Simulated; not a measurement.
**Bi_Ga in GaN (P6_3mc), charge +1**

Wanted: the geometry of Bi_Ga at charge +1 in GaN (P6_3mc), and the states that it brings. We take a cell of 72 host atoms with 1 Ga taken out and 1 Bi put in.

Main program and level: unnamed code; plane-wave PAW DFT, r2SCAN; relaxation and single points of a defect supercell at fixed charge in a uniform background.

### Step 1. The structure

The cell holds 72 atoms: 35 Ga, 36 N and 1 Bi. Cell: a = 9.550 Å, b = 9.550 Å, c = 10.368 Å, α = 90.0°, β = 90.0°, γ = 120.0°. It derives from GaN (space group P6_3mc). Nearest the centre at fractional (0.444, 0.556, 0.500): Bi34 at 0.00 Å, N11 at 1.95 Å, N43 at 1.95 Å, N35 at 1.95 Å, N40 at 1.95 Å, Ga9 at 3.18 Å, Ga13 at 3.18 Å, Ga41 at 3.18 Å. The cell carries charge +1.

Coordinates:

```xyz
72
Lattice="9.5498 0.0000 0.0000 -4.7749 8.2704 0.0000 0.0000 0.0000 10.3677" Properties=species:S:1:pos:R:3 pbc="T T T"
Ga    1.5916    0.9189    2.5873
Ga    0.0000    1.8379    5.1792
N     1.5916    0.9189    4.5405
N     0.0000    1.8379    1.9486
Ga    1.5916    0.9189    7.7711
Ga    0.0000    1.8379   10.3630
N     1.5916    0.9189    9.7243
N     0.0000    1.8379    7.1324
Ga    0.0000    3.6757    2.5873
Ga   -1.5916    4.5947    5.1792
N     0.0000    3.6757    4.5405
N    -1.5916    4.5947    1.9486
Ga    0.0000    3.6757    7.7711
Ga   -1.5916    4.5947   10.3630
N     0.0000    3.6757    9.7243
N    -1.5916    4.5947    7.1324
Ga   -1.5916    6.4325    2.5873
Ga   -3.1833    7.3515    5.1792
N    -1.5916    6.4325    4.5405
N    -3.1833    7.3515    1.9486
Ga   -1.5916    6.4325    7.7711
Ga   -3.1833    7.3515   10.3630
N    -1.5916    6.4325    9.7243
N    -3.1833    7.3515    7.1324
Ga    4.7749    0.9189    2.5873
Ga    3.1833    1.8379    5.1792
N     4.7749    0.9189    4.5405
N     3.1833    1.8379    1.9486
Ga    4.7749    0.9189    7.7711
Ga    3.1833    1.8379   10.3630
N     4.7749    0.9189    9.7243
N     3.1833    1.8379    7.1324
Ga    3.1833    3.6757    2.5873
Bi    1.5916    4.5947    5.1792
N     3.1833    3.6757    4.5405
N     1.5916    4.5947    1.9486
Ga    3.1833    3.6757    7.7711
Ga    1.5916    4.5947   10.3630
N     3.1833    3.6757    9.7243
N     1.5916    4.5947    7.1324
Ga    1.5916    6.4325    2.5873
Ga    0.0000    7.3515    5.1792
N     1.5916    6.4325    4.5405
N     0.0000    7.3515    1.9486
Ga    1.5916    6.4325    7.7711
Ga    0.0000    7.3515   10.3630
N     1.5916    6.4325    9.7243
N     0.0000    7.3515    7.1324
Ga    7.9582    0.9189    2.5873
Ga    6.3665    1.8379    5.1792
N     7.9582    0.9189    4.5405
N     6.3665    1.8379    1.9486
Ga    7.9582    0.9189    7.7711
Ga    6.3665    1.8379   10.3630
N     7.9582    0.9189    9.7243
N     6.3665    1.8379    7.1324
Ga    6.3665    3.6757    2.5873
Ga    4.7749    4.5947    5.1792
N     6.3665    3.6757    4.5405
N     4.7749    4.5947    1.9486
Ga    6.3665    3.6757    7.7711
Ga    4.7749    4.5947   10.3630
N     6.3665    3.6757    9.7243
N     4.7749    4.5947    7.1324
Ga    4.7749    6.4325    2.5873
Ga    3.1833    7.3515    5.1792
N     4.7749    6.4325    4.5405
N     3.1833    7.3515    1.9486
Ga    4.7749    6.4325    7.7711
Ga    3.1833    7.3515   10.3630
N     4.7749    6.4325    9.7243
N     3.1833    7.3515    7.1324
```

The host's dielectric constants go in as inputs: (5.83, 5.83, 6.02) for the electrons alone, (10.10, 10.10, 11.19) with the ions, computed on the host (DFPT, PBEsol, on the r2SCAN cell), and a cell off the functional's own equilibrium shifts the ionic part.

The cell's shortest repeat is 9.5 Å.

Spin is on, and the cell's moment is fixed at 1 μB.

### Step 2. Geometry, r2SCAN

Random displacements of about 0.05 Å break the site symmetry at the start, so that the relaxation can reach a distorted minimum if there is one. Forces are taken at one point at (¼, ¼, ¼). The cell holds 1 electron fewer than the neutral one, with a uniform background that keeps it neutral on the whole. The electron count is odd, so at least one spin is unpaired; this run locks the moment at 1 μB.

Contents of qp1_M1.relax/input.yaml:

```yaml
crystal:
  lattice:
    - [3.18327254, 0.0, 0.0]
    - [-1.59163627, 2.75679489, 0.0]
    - [0.0, 0.0, 5.18383161]
  atoms:
    - { symbol: Ga, position: [0.66666667, 0.33333333, 0.49910624] }
    - { symbol: Ga, position: [0.33333333, 0.66666667, 0.99910624] }
    - { symbol: "N", position: [0.66666667, 0.33333333, 0.87589376] }
    - { symbol: "N", position: [0.33333333, 0.66666667, 0.37589376] }
  supercell: [3, 3, 2]
  defects: [{ substitution: { at: 33, symbol: Bi } }]
total_charge: 1
basis:
  ecutwfc: 500
  xc_grid: 2
hamiltonian:
  xc: r2scan
  pseudopotentials: { kind: paw, paw: { folder: soft_1 } }
kpoints:
  mp_grid: { grid: [1, 1, 1], shift: [0.25, 0.25, 0.25] }
magnetization:
  spin_polarized: true
  initial_magnetization: 1
  spin_locking: { lock_magnetization: hard }
scf:
  occupations: { method: fixed }
  max_iter: 60
output:
  forces: true
  charged_corrections: { epsilon: [5.83, 5.83, 6.02], static_epsilon: [10.1, 10.1, 11.19] }
relax:
  f_tol: 0.02
  max_steps: 80
  random_displacement: { amplitude: 0.05, seed: 2477 }
checkpoint:
  write: "../qp1_M1.relax.run"
  compress: false
  write_wavefunctions: true
  write_every: 100000
```

Run with:

```console
$ dft run input.yaml --threads 8 --pin off --max-ram 15073MiB --backend cpu --events-out ev --progress --plain --runs-dir out
```

Numbers of over 12 decimals in the logs are rounded to 6 here.

What it wrote:

```text
[... repeated set-up lines and file paths are left out, and long positions are rounded to six places ...]
Warning: This run holds its total moment fixed (magnetization.spin_locking.lock_magnetization: hard) and mixes its density by anderson or broyden (scf.mixing.algorithm, typed or taken by auto). [...]
Engine: dft, aarch64-unknown-linux-gnu
Pseudopotentials: kind: paw
Pseudopotential: Ga, paw, valence charge 13, recommended cutoff 500 eV (meta_gga), soft_1/Ga.paw
Pseudopotential: N, paw, valence charge 5, recommended cutoff 500 eV (meta_gga), soft_1/N.paw
Pseudopotential: Bi, paw, valence charge 15, recommended cutoff 500 eV (meta_gga), soft_1/Bi.paw
Functional definition: r2SCAN
  parameter k0 = 0.174
  parameter k1 = 0.065
  parameter a1 = 4.9479
  exchange = r2scan_x(k0 = k0, k1 = k1, a1 = a1)
  correlation = r2scan_c
Crystal: 72 atoms, lattice volume = 818.845 Å³
Basis set: ecut = 500 eV, 20899 PW (Γ), exchange–correlation on 144×144×160 points (8 copies of the dense FFT grid, shifted against one another)
Bands: 397, of which v1, the nominal top of the filled ones, is band 325 counted from 1 (324 counted from 0)
Symmetry: 1 space group operations
k-points: 1
Non-local potential: Ga, projectors of the file, l = 0: 2, l = 1: 2, l = 2: 3, l = 3: 1
Non-local potential: N, projectors of the file, l = 0: 2, l = 1: 2, l = 2: 1
Non-local potential: Bi, projectors of the file, l = 0: 2, l = 1: 2, l = 2: 2, l = 3: 1
PAW form: soft (Blöchl's): semilocal exchange-correlation on the pseudo side does not see the compensation charge
PAW frozen core: Ga, regenerated for the run's functional (the file was generated under x = pbe(κ = 0.804, μ = 0.219515), c = pbe(β = 0.066725))
PAW frozen core: N, regenerated for the run's functional (the file was generated under x = pbe(κ = 0.804, μ = 0.219515), c = pbe(β = 0.066725))
PAW frozen core: Bi, regenerated for the run's functional (the file was generated under x = pbe(κ = 0.804, μ = 0.219515), c = pbe(β = 0.066725))
PAW one-centre angular grid: Ga, 590 points (default); XC on 160 Gauss nodes
PAW one-centre angular grid: N, 302 points (default); XC on 160 Gauss nodes
PAW one-centre angular grid: Bi, 590 points (default); XC on 160 Gauss nodes
Initial density: superposition of atomic densities (chi_scale 0.1, normalization cell, long waves kept (reshape's long-wave potential 0.04 eV rms))
Starting moments: Σ|m| = 1 μB on 72 of 72 sites
Initial wavefunctions: pseudopotential atomic-orbital guess
Functional: x = r2scan, c = r2scan; τ floored in thin density (d = 2e-4 eV/Å³)
SCF iter   1: F=—  HF=-158997.174430 eV  |F-HF|=—  |Δ(HF+E_count)|=         —  Δρ=6.11e-2 (↑5.96e-2 ↓6.11e-2)  dr2=9.72e1  dr2_τ=2.63e0  dr2_m=6.11e-2  M=1.000 μB ∫|m|=1.018 μB  β_m=1.20  ethr=3.10e-3  ⟨swp⟩=5.0  Hψ=2704  notcnv=0  defer=136
preconditioner: auto → Resta (q_TF=auto, 2.625 Å⁻¹)  ε∞=4.3  [insulator: Δε(μ)=0.770 eV  Ē_g=18.151 eV  n_scr=236 (ndim 8)  ℏωp=33.1 eV  f_vac=0.000  ε∞_Penn≈4.3]
spin=Collinear: Resta preconditioning applied to the charge; magnetization (m = ρ↑ − ρ↓) channel mixes plain (no charge-response kernel on spin).
SCF iter   2: F=—  HF=-158980.342024 eV  |F-HF|=—  |Δ(HF+E_count)|=    1.68e1  Δρ=3.84e-2 (↑3.84e-2 ↓3.77e-2)  dr2=3.44e1  dr2_τ=1.38e-1  dr2_m=1.11e-2  M=1.000 μB ∫|m|=1.140 μB  β_m=1.20  ethr=3.10e-3  ⟨swp⟩=2.5  Hψ=1512  notcnv=0  defer=137  κ⁻¹=1.0e0(r=1)
SCF iter   3: F=—  HF=-158976.975192 eV  |F-HF|=—  |Δ(HF+E_count)|=    3.37e0  Δρ=1.72e-2 (↑1.68e-2 ↓1.72e-2)  dr2=5.35e0  dr2_τ=3.11e-2  dr2_m=3.58e-3  M=1.000 μB ∫|m|=1.174 μB  β_m=1.20  ethr=3.10e-3  ⟨swp⟩=3.0  Hψ=1208  notcnv=0  defer=136  κ⁻¹=7.2e-2(r=2)
SCF iter   4: F=—  HF=-158976.779099 eV  |F-HF|=—  |Δ(HF+E_count)|=   1.96e-1  Δρ=9.40e-3 (↑9.40e-3 ↓9.26e-3)  dr2=1.64e0  dr2_τ=1.56e-2  dr2_m=4.61e-4  M=1.000 μB ∫|m|=1.141 μB  β_m=1.20  ethr=8.24e-4  ⟨swp⟩=2.0  Hψ=773  notcnv=0  defer=140  κ⁻¹=9.8e-3(r=3)
SCF iter   5: F=—  HF=-158976.661967 eV  |F-HF|=—  |Δ(HF+E_count)|=   1.17e-1  Δρ=2.45e-3 (↑2.45e-3 ↓2.15e-3)  dr2=9.16e-2  dr2_τ=7.17e-4  dr2_m=1.08e-3  M=1.000 μB ∫|m|=1.139 μB  β_m=1.20  ethr=2.53e-4  ⟨swp⟩=3.0  Hψ=1101  notcnv=0  defer=140  κ⁻¹=3.9e-4(r=4)
SCF iter   6: F=—  HF=-158976.702601 eV  |F-HF|=—  |Δ(HF+E_count)|=   4.06e-2  Δρ=1.91e-3 (↑1.70e-3 ↓1.91e-3)  dr2=4.80e-2  dr2_τ=2.67e-4  dr2_m=1.65e-4  M=1.000 μB ∫|m|=1.147 μB  β_m=1.20  ethr=1.41e-5  ⟨swp⟩=2.5  Hψ=1305  notcnv=0  defer=141  κ⁻¹=2.1e-4(r=5)
SCF iter   7: F=—  HF=-158976.733293 eV  |F-HF|=—  |Δ(HF+E_count)|=   3.07e-2  Δρ=6.21e-4 (↑6.21e-4 ↓4.33e-4)  dr2=5.19e-3  dr2_τ=3.45e-5  dr2_m=2.34e-4  M=1.000 μB ∫|m|=1.151 μB  β_m=1.20  ethr=7.40e-6  ⟨swp⟩=2.5  Hψ=1410  notcnv=0  defer=141  κ⁻¹=7.2e-5(r=6)
SCF iter   8: F=—  HF=-158976.733695 eV  |F-HF|=—  |Δ(HF+E_count)|=   4.02e-4  Δρ=1.90e-4 (↑1.84e-4 ↓1.90e-4)  dr2=6.21e-4  dr2_τ=6.07e-6  dr2_m=2.09e-6  M=1.000 μB ∫|m|=1.148 μB  β_m=1.20  ethr=8.00e-7  ⟨swp⟩=2.0  Hψ=1373  notcnv=0  defer=141  κ⁻¹=9.1e-6(r=7)
SCF iter   9: F=—  HF=-158976.734576 eV  |F-HF|=—  |Δ(HF+E_count)|=   8.81e-4  Δρ=9.14e-5 (↑8.96e-5 ↓9.14e-5)  dr2=1.28e-4  dr2_τ=1.56e-6  dr2_m=1.48e-6  M=1.000 μB ∫|m|=1.148 μB  β_m=1.20  ethr=9.57e-8  ⟨swp⟩=2.0  Hψ=1309  notcnv=0  defer=141  κ⁻¹=1.9e-6(r=8)
SCF iter  10: F=—  HF=-158976.734923 eV  |F-HF|=—  |Δ(HF+E_count)|=   3.47e-4  Δρ=5.12e-5 (↑5.12e-5 ↓5.06e-5)  dr2=3.73e-5  dr2_τ=3.77e-7  dr2_m=1.40e-7  M=1.000 μB ∫|m|=1.148 μB  β_m=1.20  ethr=1.98e-8  ⟨swp⟩=2.0  Hψ=1299  notcnv=0  defer=141  κ⁻¹=7.8e-7(r=8)
SCF iter  11: F=—  HF=-158976.735031 eV  |F-HF|=—  |Δ(HF+E_count)|=   1.08e-4  Δρ=2.71e-5 (↑2.63e-5 ↓2.71e-5)  dr2=1.11e-5  dr2_τ=8.00e-8  dr2_m=8.03e-8  M=1.000 μB ∫|m|=1.148 μB  β_m=1.20  ethr=5.75e-9  ⟨swp⟩=2.0  Hψ=1300  notcnv=0  defer=141  κ⁻¹=8.8e-7(r=8)
SCF iter  12: F=-158976.735040 eV  HF=-158976.735040 eV  |F-HF|=6.69e-8  |Δ(HF+E_count)|=   8.69e-6  Δρ=1.31e-5 (↑1.31e-5 ↓1.26e-5)  dr2=3.36e-6  dr2_τ=2.21e-8  dr2_m=2.53e-8  M=1.000 μB ∫|m|=1.148 μB  ethr=1.54e-9  ⟨swp⟩=3.0  Hψ=2046  notcnv=0
SCF 1 converged in 12 iterations: F = -158976.735040 eV  dr2 = 3.36e-6
  greatest PAW one-centre occupation: 0.994 electrons in one spin orbital (limit 2), on the Ga atom at site 32 (counted from 0), in its partial waves of l = 2
relax step   1: F+E_penalty+E_count = -158976.73503990 eV  Δ(F+E_penalty+E_count) = +0.000e0 eV  max|allowed force component| = 5.582e0 eV/Å  Δτ_max = 0.0000 Å  (12 SCF iters, dr2 threshold 1.00e-5 eV, accepted)
[... the SCF cycles and remarks between the steps are left out from here to the last step ...]
[...]
SCF iter   3: F=—  HF=-158980.913623 eV  |F-HF|=—  |Δ(HF+E_count)|=   4.59e-5  Δρ=1.32e-4 (↑1.31e-4 ↓1.32e-4)  dr2=2.55e-4  dr2_τ=1.16e-6  dr2_m=5.53e-7  M=1.000 μB ∫|m|=1.277 μB  β_m=1.20  ethr=9.20e-8  ⟨swp⟩=2.0  Hψ=840  notcnv=0  defer=134  κ⁻¹=4.0e-2(r=2)
SCF iter   4: F=—  HF=-158980.913660 eV  |F-HF|=—  |Δ(HF+E_count)|=   3.70e-5  Δρ=3.23e-5 (↑2.71e-5 ↓3.23e-5)  dr2=1.96e-5  dr2_τ=1.72e-7  dr2_m=8.28e-7  M=1.000 μB ∫|m|=1.277 μB  β_m=1.20  ethr=3.92e-8  ⟨swp⟩=2.0  Hψ=1310  notcnv=0  defer=133  κ⁻¹=3.6e-3(r=3)
SCF iter   5: F=—  HF=-158980.914189 eV  |F-HF|=—  |Δ(HF+E_count)|=   5.29e-4  Δρ=1.99e-5 (↑1.98e-5 ↓1.99e-5)  dr2=8.90e-6  dr2_τ=5.90e-8  dr2_m=4.85e-8  M=1.000 μB ∫|m|=1.277 μB  β_m=1.20  ethr=3.02e-9  ⟨swp⟩=2.0  Hψ=1279  notcnv=0  defer=133  κ⁻¹=1.6e-3(r=4)
SCF iter   6: F=—  HF=-158980.914192 eV  |F-HF|=—  |Δ(HF+E_count)|=   2.39e-6  Δρ=9.73e-6 (↑9.73e-6 ↓9.68e-6)  dr2=2.02e-6  dr2_τ=1.81e-8  dr2_m=3.48e-8  M=1.000 μB ∫|m|=1.277 μB  β_m=1.20  ethr=1.37e-9  ⟨swp⟩=2.0  Hψ=1308  notcnv=0  defer=133  κ⁻¹=2.6e-4(r=5)
SCF iter   7: F=—  HF=-158980.914192 eV  |F-HF|=—  |Δ(HF+E_count)|=   1.72e-7  Δρ=2.27e-6 (↑2.27e-6 ↓2.27e-6)  dr2=1.18e-7  dr2_τ=1.49e-9  dr2_m=2.30e-9  M=1.000 μB ∫|m|=1.277 μB  β_m=1.20  ethr=3.11e-10  ⟨swp⟩=2.0  Hψ=1310  notcnv=0  defer=133  κ⁻¹=5.2e-5(r=6)
SCF iter   8: F=-158980.914192 eV  HF=-158980.914192 eV  |F-HF|=1.03e-7  |Δ(HF+E_count)|=   9.34e-8  Δρ=1.43e-6 (↑1.43e-6 ↓1.41e-6)  dr2=3.73e-8  dr2_τ=4.05e-10  dr2_m=1.52e-10  M=1.000 μB ∫|m|=1.277 μB  ethr=1.54e-11  ⟨swp⟩=3.0  Hψ=2100  notcnv=0
SCF 6 converged in 8 iterations: F = -158980.914192 eV  dr2 = 3.73e-8
relax step   6: F+E_penalty+E_count = -158980.91419197 eV  Δ(F+E_penalty+E_count) = -2.263e-4 eV  max|allowed force component| = 1.622e-2 eV/Å  Δτ_max = 0.0064 Å  (8 SCF iters, accepted)
NSCF: frozen V_eff on 1 k-points
the band table was solved once a step of the walk had ended and its energy, with any forces and stress, was formed, with the checks that follow a solve (3024 applications of the Hamiltonian). They found nothing against the state; [...]
iter 1 solved again at ethr=5.75e-12 eV; its pass at ethr=3.10e-3 eV (dr2=3.73e-8 eV) is discarded
SCF iter   1: F=—  HF=-158980.914192 eV  |F-HF|=—  |Δ(HF+E_count)|=         —  Δρ=1.43e-6 (↑1.43e-6 ↓1.41e-6)  dr2=3.73e-8  dr2_τ=4.04e-10  dr2_m=1.51e-10  M=1.000 μB ∫|m|=1.277 μB  β_m=1.20  ethr=5.75e-12  ⟨swp⟩=2.0  Hψ=2821  notcnv=0
SCF iter   2: F=-158980.914192 eV  HF=-158980.914192 eV  |F-HF|=5.81e-8  |Δ(HF+E_count)|=   5.47e-8  Δρ=1.11e-6 (↑1.11e-6 ↓1.11e-6)  dr2=2.24e-8  dr2_τ=2.12e-10  dr2_m=1.29e-11  M=1.000 μB ∫|m|=1.277 μB  ethr=5.75e-12  ⟨swp⟩=3.0  Hψ=1561  notcnv=0
SCF 7 converged in 2 iterations: F = -158980.914192 eV  dr2 = 2.24e-8
NSCF: frozen V_eff on 1 k-points
the band table was solved once a step of the walk had ended and its energy, with any forces and stress, was formed, with the checks that follow a solve (2221 applications of the Hamiltonian). They found nothing against the state; [...]
SCF converged after 2 iterations
Stability not checked: this state was not tested for a lower state beside it, because the mixer in use, unlike msr1, does not test its closes by its own steps (another_mixer; see scf.mixing.algorithm and scf.lower_state_search)
Magnetization: 1.0000 μB (325.0000 up, 324.0000 down)
Absolute magnetization: 1.2695 μB (∫|ρ↑−ρ↓|, with the PAW one-centre terms)
Spin contamination: 0.0093 ħ² per cell (⟨S²⟩ above its minimum at these occupations)
Per-site moments (μB) at R_I (Å): [(6.12241739962948e-5, 0.799749), (-0.000605594, 0.789245), (-0.000871552, 0.800331), [... 69 left out ...]
Free energy (F): -158980.914192 eV
Harris-Foulkes:  -158980.914192 eV  (|F-HF|=5.81e-8)
Internal energy: -158980.914192 eV  (E = F + TS)
E sigma→0 (E₀):  -158980.914192 eV
Fermi energy:    10.899043 (↑ 10.899043, ↓ 9.432035) eV
--- Per-component energies (eV) ---
  E_band       = -453.646470
  E_kinetic    = 8800.716352
  E_local      = -50603.958750  (includes V_loc(G=0)·N_el)
  E_nonlocal   = -1408.821790
  E_hartree    = 31874.974272
  E_xc         = -4251.255523
  E_vxc        = -5120.264433  (∫ρ·V_xc dr)
  E_paw        = -85769.778248  (= ΣΔE_a)
  E_vpaw       = -16151.698611  (= ΣTr[D̂ρ^β])
  E_aug_tail   = 0.000978  (compensation charges beyond the density's cutoff)
  E_vtau       = 280.431839  (kinetic-family band-sum trace: ∫τ·v_τ [+ j·A + Jᵃ·Aᵃ] dr)
  E_ewald      = -57599.745224
  E_core_change = -23.046258  (= ΣΔE_core)
  E_smearing   = -0.000000  (= −TS)
  E_closure    = -0.000000  (closes the sum)
  E_deformation_potential = 18.352991  (in the stress; not in F)
  Σ components = -158980.914192   (vs F -158980.914192, Δ=0.00e0)
--- Forces (eV/Å), atoms counted from 1 ---
  atom   1  Ga    -0.00009278    -0.00129141     0.00200158
  atom   2  Ga    -0.00050397    -0.00012000     0.00313624
  [... 6 atoms left out ...]
  atom   9  Ga    -0.00285056     0.00010310     0.00393876
  [... 1 atom left out ...]
  atom  11  N     -0.00380396    -0.00348549     0.00024086
  [... 1 atom left out ...]
  atom  13  Ga     0.00430961     0.00204344    -0.00425969
  [... 19 atoms left out ...]
  atom  33  Ga     0.00476339    -0.00318447    -0.00022639
  atom  34  Bi    -0.00320302     0.00436276     0.01644851
  atom  35  N      0.00442862    -0.00163155    -0.00349778
  [... 4 atoms left out ...]
  atom  40  N      0.00151216    -0.00025974     0.00378152
  atom  41  Ga     0.00048359     0.00338607     0.00123461
  [... 1 atom left out ...]
  atom  43  N      0.00102598     0.00257184     0.00018487
  [... 1 atom left out ...]
  atom  45  Ga    -0.00020599    -0.00593812    -0.00646573
  [... 27 atoms left out ...]
  max |Σ_I F_I| component: 1.66e-2 eV/Å
--- Charged-cell corrections in eV (Makov–Payne, q = +1.000 e, ε = [10.100, 10.100, 11.190]) ---
  F (periodic)     = -158980.914192  (uncorrected; the corrections below are reported, never added to it)
  E_corr1          = +0.209877  (monopole, q²α_M/2ε̄L, of the cell on which ε is isotropic)
  F Makov-Payne    = -158980.704315  (F + E_corr1; no measured alignment; for a localised charge, not one spread in a band: unchecked)
  no potential alignment in this run, which stands beside a crystal: run the host's input off dft write-host-input, and read the two finished runs by dft place-levels (neither reads a slab, a wire or a sheet, whose cell leaves a vacuum)
--- Band table (eV) ---
  k-point 0 ↑: bands = ["-13.4363", "-13.4310", "-13.4026", "-13.2928", [... 389 left out ...] "18.9308", "18.9751", "19.0878", "19.1763"]
  k-point 0 ↓: bands = ["-13.3571", "-13.3502", "-13.3299", "-13.2030", [... 389 left out ...] "18.9517", "18.9942", "19.1019", "19.1926"]
--- Relaxed structure (6 steps of the walk, 5 accepted, 0 SCFs on fresh bases) ---
  F+E_penalty+E_count = -158980.91419197 eV   max|allowed force component| = 1.622e-2 eV/Å
  atoms:
    - { symbol: Ga, position: [0.221552, 0.110309, 0.249500] }
    - { symbol: Ga, position: [0.104974, 0.215876, 0.500839] }
    [... 6 atoms left out ...]
    - { symbol: Ga, position: [0.216655, 0.441576, 0.241458] }
    [... 1 atom left out ...]
    - { symbol: N, position: [0.195340, 0.431156, 0.429138] }
    [... 1 atom left out ...]
    - { symbol: Ga, position: [0.215096, 0.440811, 0.757738] }
    [... 19 atoms left out ...]
    - { symbol: Ga, position: [0.557536, 0.441920, 0.241775] }
    - { symbol: Bi, position: [0.442949, 0.556187, 0.501226] }
    - { symbol: N, position: [0.566581, 0.432869, 0.429658] }
    [... 4 atoms left out ...]
    - { symbol: N, position: [0.444034, 0.555431, 0.714757] }
    - { symbol: Ga, position: [0.557829, 0.782728, 0.241531] }
    [... 1 atom left out ...]
    - { symbol: N, position: [0.568094, 0.803777, 0.429229] }
    [... 1 atom left out ...]
    - { symbol: Ga, position: [0.558649, 0.784390, 0.757766] }
    [... 27 atoms left out ...]
```

Wall time 3.6 min (8 threads of Arm Neoverse V2, shared host); peak memory 5.1 GiB; 27 min of CPU time.

Step by step:

| step | energy less that of the first step (eV) | largest force component (eV/Å) |
| --- | --- | --- |
| 1 | 0.0000 | 5.5825 |
| 2 | -3.5957 | 1.3346 |
| 3 | -4.1747 | 0.1515 |
| 4 | -4.1789 | 0.0213 |
| 5 | -4.1785 | 0.0534 |
| 6 | -4.1792 | 0.0162 |

Relaxation step 5 was tried and not accepted.

The atoms that moved most (Å, from the sites as typed, ahead of the random displacement, the mean shift of all atoms taken out):

| atom | dx | dy | dz | length |
| --- | --- | --- | --- | --- |
| N40 | 0.002 | -0.001 | 0.273 | 0.273 |
| N11 | -0.188 | -0.110 | -0.096 | 0.238 |
| N43 | 0.001 | 0.215 | -0.095 | 0.235 |
| N35 | 0.166 | -0.096 | -0.091 | 0.212 |
| Ga9 | -0.034 | -0.024 | -0.089 | 0.098 |
| Ga37 | 0.050 | -0.029 | 0.078 | 0.098 |
| Ga45 | 0.004 | 0.055 | 0.080 | 0.097 |
| Ga41 | 0.004 | 0.041 | -0.088 | 0.097 |

The largest force component ends at 0.0162 eV/Å, within the tolerance of 0.02 eV/Å. The energy fell by 4.18 eV, counted from the randomly displaced start.

Neighbours of Bi34 at the end:

| atom | distance (Å) |
| --- | --- |
| N35 | 2.173 |
| N43 | 2.180 |
| N11 | 2.180 |
| N40 | 2.214 |
| N36 | 3.215 |
| Ga10 | 3.233 |
| Ga42 | 3.234 |
| Ga2 | 3.239 |
| Ga66 | 3.241 |
| Ga26 | 3.244 |
| Ga58 | 3.246 |
| Ga13 | 3.259 |
| Ga45 | 3.261 |
| Ga37 | 3.272 |
| Ga9 | 3.280 |
| Ga41 | 3.280 |

[end of part 1 of 2]

[Logs are printed without paths, hosts, clocks, repeated set-up lines and the standing remarks that a program may print on its own settings, such as how far it seeks lower states.]

[Hosts, paths, dates, database ids (printed as entryN), source tags and the programs' standing remarks are cut or masked in the printed files.]

[A defect's name tells the site on which it was built; relaxed atoms can leave that site.]

[For some hosts the program warned that the k-mesh of the response run may be too coarse for force constants and the static dielectric constant; such warnings are not shown here.]
